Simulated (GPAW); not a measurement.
# A resonance of the Ti K edge of TiO2 (Rutile, P4_2/mnm) against bond length

The cell was scaled uniformly, with the atoms at fixed fractional places, and the Ti K spectrum of atom 1 (4 O at 1.95 Å and 2 O at 1.98 Å (octahedral, site symmetry mmm) at V × 1) was computed each time (GPAW, LDA, full core hole (charged cell), 12-atom cell with 5.5 Å between holes, 6×6×6 k points, dipole transitions, Gaussian full width 0.94 eV up to 4 eV, rising linearly to 3.5 eV at 25 eV). One of the maxima over 12 eV that can be followed through the series is drawn at random; its energy counts from each run's own zero, the lowest empty level, and is refined by a parabola through three grid points.

| volume | nearest distance R (Å) | maximum (eV) |
| --- | --- | --- |
| V × 0.94 | 1.907 | ? |
| V × 0.97 | 1.927 | 22.34 |
| V × 1 | 1.947 | 21.93 |
| V × 1.03 | 1.966 | 21.53 |
| V × 1.06 | 1.985 | 21.13 |

A scattering resonance should follow E = a + b/R². Fit this to the given rows and predict the maximum at V × 0.94.

With x = 1/R²: 0.26930, 0.26380, 0.25872 and 0.25379 Å⁻², mean 0.26140; the mean of E is 21.732 eV. Σ(x − x̄)(E − Ē) = 0.0104 and Σ(x − x̄)² = 0.0001333, so b = 78.0 eV Å² and a = 21.732 − 78.0 × 0.26140 = 1.33 eV. The line passes the given rows within 0.01 eV. At R = 1.907 Å, x = 0.27498 and E = 22.79 eV. The run gives 22.77 eV: the extrapolation misses by +0.02 eV, against a total move of 1.64 eV over the series. The offset a shouldn't be read as the rule's energy origin: the zero itself moves with volume. Over so small a range of R any smooth trend fits this form. Quadrupole 1s→3d transitions, which feed the pre-edge, are not in the dipole spectrum. The holes are only 5.5 Å apart, so the shape is probably not converged with cell size; no larger cell was run here.

Measured cost of this study's runs, whether or not they are used above (GPAW, LDA, TiO2, cutoff 500 eV), all on 4 MPI ranks of Intel Xeon Platinum 8375C at 2.90GHz (Ice Lake), shared host:

| run | atoms | k-mesh | spectrum's k-mesh | empty bands | core hole | wall time |
| --- | --- | --- | --- | --- | --- | --- |
| SCF | 6 | 6×6×8 | – | – | – | 16 s |
| core-level spectrum | 12 | 4×4×4 | 6×6×6 | 97 | FCH | 90 s |
| core-level spectrum | 12 | 4×4×4 | 6×6×6 | 93 | FCH | 86 s |
| core-level spectrum | 12 | 4×4×4 | 6×6×6 | 95 | FCH | 81 s |
| core-level spectrum | 12 | 4×4×4 | 6×6×6 | 99 | FCH | 94 s |
| core-level spectrum | 12 | 4×4×4 | 6×6×6 | 102 | FCH | 98 s |

[Hosts, paths, dates, database ids (printed as entryN), source tags and the programs' standing remarks are cut or masked in the printed files.]

[Lists of maxima count a maximum above −3 eV only where it reaches 4 % of the highest in the window and stands out from its surroundings by 2 % of it (1.5 % where it reaches 55 %); shoulders and weaker maxima are passed over, and of the rest the first, up to two pre-edge ones and the few strongest are named.]
